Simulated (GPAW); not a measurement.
**Core-hole calculation of the O K edge in ScHO2 (R-3m)**

Aim: the near-edge shape at the O K edge of ScHO2 (R-3m), and what the core hole does to it.

Program: GPAW 26.7.0. Level of theory: X-ray absorption from dipole matrix elements to empty bands, plane-wave PAW LDA. Results are calculated unless marked as measured.

### 1. The starting structure

Symmetry: R-3m, No. 166, trigonal system. Conventional cell: a = 3.233 Å, b = 3.233 Å, c = 13.593 Å, α = 90.00°, β = 90.00°, γ = 120.00°. Nearest to Sc lie 6 O at 2.14 Å. Nearest to O lie 1 H at 1.22 Å and 3 Sc at 2.14 Å. H has 2 O at 1.22 Å nearest. Farther neighbours and most contacts between anions are not listed.

As a file:

```cif
data_structure
_symmetry_space_group_name_H-M 'R-3m:H'
_symmetry_Int_Tables_number 166
_cell_length_a 3.2332
_cell_length_b 3.2332
_cell_length_c 13.5928
_cell_angle_alpha 90.000
_cell_angle_beta 90.000
_cell_angle_gamma 120.000
_cell_volume 123.05
loop_
_atom_site_label
_atom_site_type_symbol
_atom_site_symmetry_multiplicity
_atom_site_Wyckoff_symbol
_atom_site_fract_x
_atom_site_fract_y
_atom_site_fract_z
_atom_site_occupancy
Sc1 Sc 3 a 0.00000 0.00000 0.00000 1
O1 O 6 c 0.66667 0.33333 0.74363 1
H1 H 3 b 0.66667 0.33333 0.83333 1
```

### 2. The field without a hole

A plain self-consistent run shows whether there is a gap, which decides the set-up of the core-hole run.

Contents of scf.py:

```python
import numpy as np
from ase import Atoms
from ase.parallel import parprint, paropen
from gpaw import GPAW, PW, FermiDirac, Mixer, MixerDif, setup_paths
from gpaw.test import gen
setup_paths.insert(0, '.')
gen('O', name='nch1s', xcname='LDA', corehole=(1, 0, 0), write_xml=True)
from gpaw.mpi import world
world.barrier()

atoms = Atoms('ScO2H',
    cell=[[1.61658904, 0.93333812, 4.53092416],
     [-1.61658904, 0.93333812, 4.53092416],
     [0, -1.86667624, 4.53092416]],
    scaled_positions=[[0, 0, 0],
     [0.410299, 0.410299, 0.410299],
     [0.589701, 0.589701, 0.589701],
     [0.5, 0.5, 0.5]],
    pbc=True)
atoms.calc = calc = GPAW(legacy_gpaw=True, mode=PW(500, force_complex_dtype=True), xc='LDA', setups={1: 'nch1s'},
    kpts={'size': (9, 9, 9), 'gamma': True}, occupations=FermiDirac(0.05),
    charge=0, mixer=Mixer(0.1, 5, 50), maxiter=150,
    convergence={'density': 0.0001, 'eigenstates': 1e-6}, txt='scf.txt')
energy = atoms.get_potential_energy() + calc.get_reference_energy()
ef = calc.get_fermi_level()
out = dict(energy=energy, fermi=ef, forces=atoms.get_forces().tolist())
parprint(f'all-electron energy {energy:.4f} eV, Fermi level {ef:.4f} eV')
ev = np.array([[calc.get_eigenvalues(k, s) for k in range(len(calc.get_ibz_k_points()))] for s in range(calc.get_number_of_spins())])
out['homo'], out['lumo'], out['counts'] = ev[ev < ef].max(), ev[ev > ef].min(), sorted(set((ev < ef).sum((0, 2)).tolist()))
out['filled'] = (ev[:, 0] < ef).sum(1).tolist()
import json
with paropen('out.json', 'w') as f:
    json.dump(out, f)
```

Run with:

```sh
> OMP_NUM_THREADS=1 mpirun -n 4 gpaw python scf.py
```

Numbers of over 12 decimals in the logs are rounded to 6 here.

What it wrote:

```text
Input parameters:
  convergence: {density: 0.0001,
                eigenstates: 1e-06}
  kpts: {gamma: True,
         size: (9, 9, 9)}
  maxiter: 150
  mixer: {backend: pulay,
          beta: 0.1,
          method: separate,
          nmaxold: 5,
          weight: 50}
  mode: {ecut: 500.0,
         force_complex_dtype: True,
         name: pw}
  occupations: {fixmagmom: False,
                name: fermi-dirac,
                width: 0.05}
  setups: {1: nch1s}

Initialize ...

[... PAW data sets ...]

Reference energy: -24809.573307  # eV

Spin-paired calculation

[... convergence settings ...]
Symmetries present (total): 2
  [... symmetry matrices ...]

729 k-points: 9 x 9 x 9 Monkhorst-Pack grid
205 k-points in the irreducible part of the Brillouin zone
       k-points in crystal coordinates                weights
   0:     0.00000000    0.00000000    0.00000000          1/729
   1:     0.00000000    0.00000000    0.11111111          2/729
   2:     0.00000000    0.00000000    0.22222222          2/729
   3:     0.00000000    0.00000000    0.33333333          2/729
   4:     0.00000000    0.00000000    0.44444444          2/729
   5:     0.11111111   -0.11111111    0.00000000          2/729
   6:     0.11111111   -0.11111111    0.11111111          4/729
   7:     0.11111111   -0.11111111    0.22222222          4/729
   8:     0.11111111   -0.11111111    0.33333333          4/729
   9:     0.11111111   -0.11111111    0.44444444          4/729
          ...
 204:     0.44444444    0.44444444    0.44444444          2/729

Wave functions: Plane wave expansion
  Cutoff energy: 500.000 eV
  Number of coefficients (min, max): 1022, 1051
  Pulay-stress correction: 0.000000 eV/Ang^3 (de/decut=0.000000)
  Using FFTW library
  Wavefunction extrapolation:
    Improved wavefunction reuse through dual PAW basis

Occupation numbers: Fermi-Dirac:
  width: 0.0500  # eV

Eigensolver
   Davidson(niter=2)

Densities:
  Coarse grid: 27*27*27 grid
  Fine grid: 54*54*54 grid
  Total Charge: 0.000000

Density mixing:
  Method: separate
  Backend: pulay
  Linear mixing parameter: 0.1
  old densities: 5
  Width of damping distribution: 1.1
  Damping of long wavelength oscillations: 50

[... Hamiltonian set-up ...]
Number of atoms: 4
Number of atomic orbitals: 22
Number of bands in calculation: 19
Number of valence electrons: 24
Bands to converge: occupied

... initialized

Initializing position-dependent things.

Density initialized from atomic densities
Creating initial wave functions:
  19 bands from LCAO basis set

       O

       H

       O

       Sc

Atomic positions and initial magnetic moments

Positions:
   0 Sc     0.000000    0.000000    0.000000    ( 0.0000,  0.0000,  0.0000)
   1 O     -0.000000   -0.000000    5.577101    ( 0.0000,  0.0000,  0.0000)
   2 O      0.000000   -0.000000    8.015672    ( 0.0000,  0.0000,  0.0000)
   3 H      0.000000    0.000000    6.796386    ( 0.0000,  0.0000,  0.0000)

Unit cell:
           periodic     x           y           z      points  spacing
  1. axis:    yes    1.616589    0.933338    4.530924    27     0.1016
  2. axis:    yes   -1.616589    0.933338    4.530924    27     0.1016
  3. axis:    yes    0.000000   -1.866676    4.530924    27     0.1016

  Lengths:   4.900383   4.900383   4.900383
  Angles:   38.524240  38.524240  38.524240

Effective grid spacing dv^(1/3) = 0.1277

iter:   1   -33.408968
iter:   2   -31.912731   -0.25  -0.92
iter:   3   -30.509604   -0.24  -1.03
iter:   4   -30.619572   -1.01  -1.37
iter:   5   -30.528166   -1.35  -1.37
iter:   6   -30.477557   -1.43  -1.73
iter:   7   -30.462406   -1.93  -2.05
iter:   8   -30.460877   -2.78  -2.31
iter:   9   -30.459621c  -2.93  -2.68
iter:  10   -30.459861c  -3.79  -2.96
iter:  11   -30.459705c  -4.04  -3.05
iter:  12   -30.459705c  -4.32  -3.46
iter:  13   -30.459704c  -4.77  -3.56
iter:  14   -30.459704c  -5.30  -3.63
iter:  15   -30.459704c  -5.72  -3.77
iter:  16   -30.459704c  -6.22c -4.00
iter:  17   -30.459704c  -6.65c -4.16c

Converged after 17 iterations.

Dipole moment: (0.000000, -0.000000, -0.000000) |e|*Ang

Energy contributions relative to reference atoms: (reference = -24809.573307)

Kinetic:        +16.658526
Potential:      -20.439567
External:        +0.000000
XC:             -26.835064
Entropy (-ST):   -0.000000
Local:           +0.156402
SIC:             +0.000000
--------------------------
Free energy:    -30.459704
Extrapolated:   -30.459704

Showing only first 2 kpts
 Kpt  Band  Eigenvalues  Occupancy
  0    10      2.19612    2.00000
  0    11      2.60289    2.00000
  0    12      7.24277    0.00000
  0    13      7.45447    0.00000

  1    10      2.09600    2.00000
  1    11      2.66591    2.00000
  1    12      7.29565    0.00000
  1    13      7.51166    0.00000

Fermi level: 3.91793

Gap: 3.871 eV
Transition (v -> c):
  (s=0, k=5, n=11, [0.11, -0.11, 0.00]) -> (s=0, k=168, n=12, [0.44, 0.00, 0.44])
Direct/indirect transitions are different
Direct gap: 4.295 eV
Transition at: (s=0, k=6, n=11, [0.11, -0.11, 0.11])

Forces in eV/Ang:
  0 Sc    0.00000   -0.00000   -0.00000
  1 O     0.00000   -0.00000   -0.47524
  2 O     0.00000    0.00000    0.47524
  3 H     0.00000    0.00000    0.00000
Scalar-relativistic atomic LDA calculation for O (Oxygen, Z=8)
Core hole in 1s state (1s occupation: 2.0)
300 radial gridpoints.
|------------------------------------------------|
|------------------------------------------------|
[... the atom generator's iteration count ...]

Energy contributions:
-------------------------
Kinetic:      +74.266897
XC:            -7.772280
Potential:   -141.018865
-------------------------
Total:        -74.524248

state      eigenvalue         ekin         rmax
-----------------------------------------------
1s^2.0 :   -18.772897    28.821965        0.130
2s^2.0 :    -0.872866     3.204810        0.874
2p^4.0 :    -0.337925     2.553337        0.813
-----------------------------------------------
(units: Bohr and Hartree)

Generating PAW setup
Kinetic energy of the core from tauc = 57.689706
Cutoffs:
rc(s)=1.300
rc(p)=1.130
rc(d)=1.170
rc(vbar)=1.300
rc(comp)=1.260
rc(nct)=1.300

Kinetic energy of the core states: 57.643930
Charge: 0.0
Core electrons: 2.0
Valence electrons: 6.0
Pseudo-core charge: 0.000776
Shape function alpha=6.299
Pseudo-electron charge 5.666261
state    eigenvalue         norm
--------------------------------
2s(2) :    -0.872866     1.079797
*s    :     0.127134
2p(4) :    -0.337925     0.876472
*p    :     0.662075
*d    :     0.000000
--------------------------------

Diagonalizing with gridspacing h=0.050

state   all-electron     PAW
-------------------------------
2s:      -0.872866    -0.873954
2p:      -0.337925    -0.341740
*d:                    0.050276
*f:                    0.077289
-------------------------------
all-electron energy -24840.0330 eV, Fermi level 3.9179 eV
```

It took 42 s on 4 MPI ranks of AMD EPYC 7R13 (Zen 3), shared host; peak memory 0.23 GiB; 2.7 min of CPU time.

The mesh shows a gap of 3.87 eV, so the hole is first treated in a charged cell, without the excited electron.

### 3. Spectrum without a core hole, O atom 2

This cheap baseline ignores the attraction of the hole: it shows the absorber's empty states as they are in the ground state. The data set with a hole of occupation 0 only carries the core orbital.

The absorber has 1 H at 1.22 Å and 3 Sc at 2.14 Å (distorted tetrahedral, site symmetry 3m).

Contents of xas.py:

```python
import numpy as np
from ase import Atoms
from ase.parallel import parprint, paropen
from gpaw import GPAW, PW, FermiDirac, Mixer, MixerDif, setup_paths
from gpaw.test import gen
setup_paths.insert(0, '.')
gen('O', name='nch1s', xcname='LDA', corehole=(1, 0, 0), write_xml=True)
from gpaw.mpi import world
world.barrier()

atoms = Atoms('ScO2H',
    cell=[[1.61658904, 0.93333812, 4.53092416],
     [-1.61658904, 0.93333812, 4.53092416],
     [0, -1.86667624, 4.53092416]],
    scaled_positions=[[0, 0, 0],
     [0.410299, 0.410299, 0.410299],
     [0.589701, 0.589701, 0.589701],
     [0.5, 0.5, 0.5]],
    pbc=True)
atoms.calc = calc = GPAW(legacy_gpaw=True, mode=PW(500, force_complex_dtype=True), xc='LDA', setups={1: 'nch1s'},
    kpts={'size': (9, 9, 9), 'gamma': True}, occupations=FermiDirac(0.02),
    charge=0, mixer=Mixer(0.1, 5, 50), maxiter=150,
    convergence={'density': 0.0001, 'eigenstates': 1e-6}, txt='scf.txt')
energy = atoms.get_potential_energy() + calc.get_reference_energy()
ef = calc.get_fermi_level()
out = dict(energy=energy, fermi=ef, forces=atoms.get_forces().tolist())
parprint(f'all-electron energy {energy:.4f} eV, Fermi level {ef:.4f} eV')
ev = np.array([[calc.get_eigenvalues(k, s) for k in range(len(calc.get_ibz_k_points()))] for s in range(calc.get_number_of_spins())])
out['homo'], out['lumo'], out['counts'] = ev[ev < ef].max(), ev[ev > ef].min(), sorted(set((ev < ef).sum((0, 2)).tolist()))
out['filled'] = (ev[:, 0] < ef).sum(1).tolist()

from ase.units import Ha
from gpaw.xas import dipole_matrix_elements
nb = int(calc.get_number_of_electrons() / 2) + 33
top = nb
nscf = calc.fixed_density(kpts={'size': (8, 8, 8), 'gamma': True},
    convergence={'eigenstates': 1.0}, txt='nscf.txt')
nscf.diagonalize_full_hamiltonian(nbands=nb)
cell = atoms.cell.array
ops = [cell.T @ U.T @ np.linalg.inv(cell.T) for U in nscf.wfs.kd.symmetry.op_scc]
filled = [12]  # bands filled in the ground state, by spin
E = np.arange(-25, 34, 0.1)
fwhm = np.interp(E, [4, 25], [0.9, 3.5])
Y, X, zero, highest = 0, 0, 1e9, 1e9
for spin in range(nscf.get_number_of_spins()):
    wfs = nscf.wfs
    mine = wfs.bd.get_slice()  # this rank's bands
    A = dipole_matrix_elements(wfs.setups[1])
    eps = np.zeros((wfs.kd.nibzkpts, nb))
    d = np.zeros((3, A.shape[1], wfs.kd.nibzkpts, nb), complex)
    for kpt in wfs.kpt_u:
        if kpt.s == spin and 1 in kpt.P_ani:
            eps[kpt.k, mine] = kpt.eps_n * Ha
            d[:, :, kpt.k, mine] = (kpt.weight * wfs.nspins / 2) ** 0.5 * np.inner(A, kpt.P_ani[1])
    world.sum(eps)
    world.sum(d)
    T = np.einsum('amkn,bmkn->abkn', d, d.conj()).real
    T = sum(np.einsum('ai,ijkn,bj->abkn', R, T, R) for R in ops) / len(ops)
    empty = np.ones_like(eps, bool) & (np.arange(nb) >= filled[spin])
    zero, highest = min(zero, eps[empty].min()), min(highest, eps[:, top - 1].min())
    lines = [(eps, T, empty)] if spin == 0 else lines + [(eps, T, empty)]
for eps, T, empty in lines:
    f = np.einsum('aakn->akn', T).reshape(3, -1)
    x = eps.ravel() - zero
    w = np.interp(x, E, fwhm) / 2.35482
    g = np.exp(-0.5 * ((E[:, None] - x) / w) ** 2) / (w * (2 * np.pi) ** 0.5)
    Y = Y + (f * empty.ravel()) @ g.T
    X = X + (f * ~empty.ravel()) @ g.T
out.update(E=E.round(2).tolist(), xas=Y.tolist(), xes=X.tolist(), zero=zero, valid=highest - zero, nk=len(eps), nb=nb)
for i in range(0, len(E), 10):
    parprint(f'{E[i]:7.2f}', *(f'{v:10.3e}' for v in Y[:, i]))
import json
with paropen('out.json', 'w') as f:
    json.dump(out, f)
```

Run with:

```sh
> OMP_NUM_THREADS=1 mpirun -n 4 gpaw python xas.py
```

What it wrote:

```text
Input parameters:
  convergence: {density: 0.0001,
                eigenstates: 1e-06}
  kpts: {gamma: True,
         size: (9, 9, 9)}
  maxiter: 150
  mixer: {backend: pulay,
          beta: 0.1,
          method: separate,
          nmaxold: 5,
          weight: 50}
  mode: {ecut: 500.0,
         force_complex_dtype: True,
         name: pw}
  occupations: {fixmagmom: False,
                name: fermi-dirac,
[...]
*p    :     0.662075
*d    :     0.000000
--------------------------------

Diagonalizing with gridspacing h=0.050

state   all-electron     PAW
-------------------------------
2s:      -0.872866    -0.873954
2p:      -0.337925    -0.341740
*d:                    0.050276
*f:                    0.077289
-------------------------------
all-electron energy -24840.0330 eV, Fermi level 3.4179 eV
[...]
32.00  6.965e-05  6.965e-05  6.865e-05
  33.00  5.955e-05  5.955e-05  7.219e-05
[key lines of the parts left out:]
Converged after 17 iterations.
Dipole moment: (0.000000, -0.000000, -0.000000) |e|*Ang
Free energy:    -30.459704
Fermi level: 3.41793
```

Run time: 1.8 min. Hardware: 4 MPI ranks; peak memory 0.4 GiB.

The O K spectrum, O atom 2, no core hole (energy from the lowest empty level; intensity scaled to a mean of 1 over the first 20 eV; polarised curves are means over the symmetry-equivalent atoms):

```
E (eV)  isotropic  ε ⊥ c  ε ∥ c
  -2.0       0.00   0.00   0.00
  -1.5       0.00   0.00   0.00
  -1.0       0.00   0.00   0.00
  -0.5       0.04   0.03   0.05
   0.0       0.29   0.23   0.40
   0.5       0.77   0.64   1.01
   1.0       1.17   1.15   1.20
   1.5       1.38   1.49   1.14
   2.0       0.74   0.84   0.55
   2.5       0.32   0.35   0.27
   3.0       0.78   0.86   0.62
   3.5       2.01   2.36   1.30
   4.0       1.83   2.26   0.95
   4.5       0.75   0.89   0.47
   5.0       0.70   0.77   0.55
   5.5       0.96   1.09   0.71
   6.0       1.09   1.31   0.67
   6.5       1.02   1.29   0.49
   7.0       0.93   1.18   0.42
   7.5       0.94   1.18   0.46
   8.0       0.89   1.07   0.54
   8.5       0.84   0.89   0.74
   9.0       0.94   0.82   1.18
   9.5       1.17   0.83   1.83
  10.0       1.42   0.83   2.61
  10.5       1.68   0.85   3.34
  11.0       1.88   0.96   3.72
  11.5       1.94   1.10   3.61
  12.0       1.83   1.16   3.15
  12.5       1.55   1.07   2.51
  13.0       1.21   0.89   1.84
  13.5       0.94   0.75   1.32
  14.0       0.82   0.72   1.02
  14.5       0.80   0.76   0.87
  15.0       0.82   0.82   0.80
  15.5       0.83   0.87   0.75
  16.0       0.81   0.85   0.71
  16.5       0.73   0.76   0.67
  17.0       0.62   0.61   0.64
  17.5       0.52   0.47   0.61
  18.0       0.45   0.39   0.57
  18.5       0.43   0.39   0.52
  19.0       0.45   0.43   0.48
  19.5       0.49   0.50   0.46
  20.0       0.53   0.57   0.45
  20.5       0.55   0.60   0.46
  21.0       0.56   0.61   0.46
  21.5       0.55   0.60   0.46
  22.0       0.54   0.58   0.45
  22.5       0.52   0.57   0.44
  23.0       0.51   0.56   0.42
  23.5       0.51   0.57   0.40
  24.0       0.51   0.58   0.38
  24.5       0.52   0.59   0.36
  25.0       0.53   0.62   0.35
  25.5       0.56   0.67   0.35
  26.0       0.60   0.73   0.36
  26.5       0.66   0.80   0.37
  27.0       0.72   0.88   0.38
  27.5       0.78   0.97   0.39
  28.0       0.83   1.05   0.40
  28.5       0.87   1.10   0.41
  29.0       0.89   1.12   0.44
  29.5       0.90   1.11   0.47
  30.0       0.88   1.06   0.51
  30.5       0.85   0.99   0.57
  31.0       0.82   0.91   0.63
  31.5       0.78   0.83   0.70
  32.0       0.75   0.76   0.74
```

Main maxima below 24 eV (height): 1.4 eV (1.39), 3.7 eV (2.23), 6.1 eV (1.10), 11.4 eV (1.94) and 20.9 eV (0.56). A K edge sees empty p states; the first features are O p mixed into the empty d states of the Sc neighbours, and the broad ones above probably into the cations' higher empty bands.

The same matrix elements for filled bands give the O K emission of O atom 2 (ground-state approximation; energy from the lowest empty level, largest value 1):

```csv
E (eV),emission
-24.00,0.00
-23.25,0.00
-22.50,0.00
-21.75,0.00
-21.00,0.00
-20.25,0.00
-19.50,0.00
-18.75,0.00
-18.00,0.00
-17.25,0.00
-16.50,0.00
-15.75,0.00
-15.00,0.00
-14.25,0.00
-13.50,0.00
-12.75,0.00
-12.00,0.00
-11.25,0.00
-10.50,0.01
-9.75,0.15
-9.00,0.30
-8.25,0.04
-7.50,0.08
-6.75,0.47
-6.00,0.89
-5.25,0.93
-4.50,0.82
-3.75,0.18
-3.00,0.00
-2.25,0.00
-1.50,0.00
-0.75,0.00
0.00,0.00
0.75,0.00
1.50,0.00
2.25,0.00
3.00,0.00
```

Emission maxima: -9.2 eV (0.32) and -5.0 eV (1.00).

### 4. Supercell without a hole, the energy reference

The photon energy needs a difference of total energies, so the cell and mesh of the coming hole run are first run without a hole.

scf.py: that of step 2 with these lines changed.

```diff
@@ -10,13 +10,25 @@
 
-atoms = Atoms('ScO2H',
-    cell=[[1.61658904, 0.93333812, 4.53092416],
-     [-1.61658904, 0.93333812, 4.53092416],
-     [0, -1.86667624, 4.53092416]],
+atoms = Atoms('Sc4O8H4',
+    cell=[[0, -3.73335248, -4.53092416],
+     [-3.23317809, 1.86667624, -4.53092416],
+     [3.23317809, 1.86667624, -4.53092416]],
     scaled_positions=[[0, 0, 0],
+     [0.5, 0.5, 0],
+     [0.5, 0, 0.5],
+     [0, 0.5, 0.5],
+     [0.589701, 0.589701, 0.589701],
+     [0.089701, 0.089701, 0.589701],
+     [0.089701, 0.589701, 0.089701],
+     [0.589701, 0.089701, 0.089701],
      [0.410299, 0.410299, 0.410299],
-     [0.589701, 0.589701, 0.589701],
-     [0.5, 0.5, 0.5]],
+     [0.910299, 0.910299, 0.410299],
+     [0.910299, 0.410299, 0.910299],
+     [0.410299, 0.910299, 0.910299],
+     [0.5, 0.5, 0.5],
+     [0, 0, 0.5],
+     [0, 0.5, 0],
+     [0.5, 0, 0]],
     pbc=True)
-atoms.calc = calc = GPAW(legacy_gpaw=True, mode=PW(500, force_complex_dtype=True), xc='LDA', setups={1: 'nch1s'},
-    kpts={'size': (9, 9, 9), 'gamma': True}, occupations=FermiDirac(0.05),
+atoms.calc = calc = GPAW(legacy_gpaw=True, mode=PW(500, force_complex_dtype=True), xc='LDA', setups={4: 'nch1s'},
+    kpts={'size': (4, 4, 4), 'gamma': True}, occupations=FermiDirac(0.02),
     charge=0, mixer=Mixer(0.1, 5, 50), maxiter=150,
```

Run with:

```sh
> OMP_NUM_THREADS=1 mpirun -n 4 gpaw python scf.py
```

What it wrote:

```text
Input parameters:
  convergence: {density: 0.0001,
                eigenstates: 1e-06}
  kpts: {gamma: True,
         size: (4, 4, 4)}
  maxiter: 150
  mixer: {backend: pulay,
          beta: 0.1,
          method: separate,
          nmaxold: 5,
          weight: 50}
  mode: {ecut: 500.0,
         force_complex_dtype: True,
         name: pw}
  occupations: {fixmagmom: False,
                name: fermi-dirac,
[...]
--------------------------------
2s(2) :    -0.872866     1.079797
*s    :     0.127134
2p(4) :    -0.337925     0.876472
*p    :     0.662075
*d    :     0.000000
--------------------------------

Diagonalizing with gridspacing h=0.050

state   all-electron     PAW
-------------------------------
2s:      -0.872866    -0.873954
2p:      -0.337925    -0.341740
*d:                    0.050276
*f:                    0.077289
-------------------------------
all-electron energy -99360.1451 eV, Fermi level 3.7676 eV
[key lines of the parts left out:]
Converged after 24 iterations.
Dipole moment: (-0.000000, 0.000000, -0.000000) |e|*Ang
Free energy:   -121.851846
Fermi level: 3.76764
```

Wall time 40 s (4 MPI ranks); peak memory 0.32 GiB.

Reference energy: -99360.145 eV with the cores included.

[end of part 1 of 3]

[Banner, clock and machine lines of the logs are left out without a mark of their own.]

[Logs are printed without paths, hosts, clocks, repeated set-up lines and the standing remarks that a program may print on its own settings, such as how far it seeks lower states.]

[Hosts, paths, dates, database ids (printed as entryN), source tags and the programs' standing remarks are cut or masked in the printed files.]

[Lists of maxima count a maximum above −3 eV only where it reaches 4 % of the highest in the window and stands out from its surroundings by 2 % of it (1.5 % where it reaches 55 %); shoulders and weaker maxima are passed over, and of the rest the first, up to two pre-edge ones and the few strongest are named.]
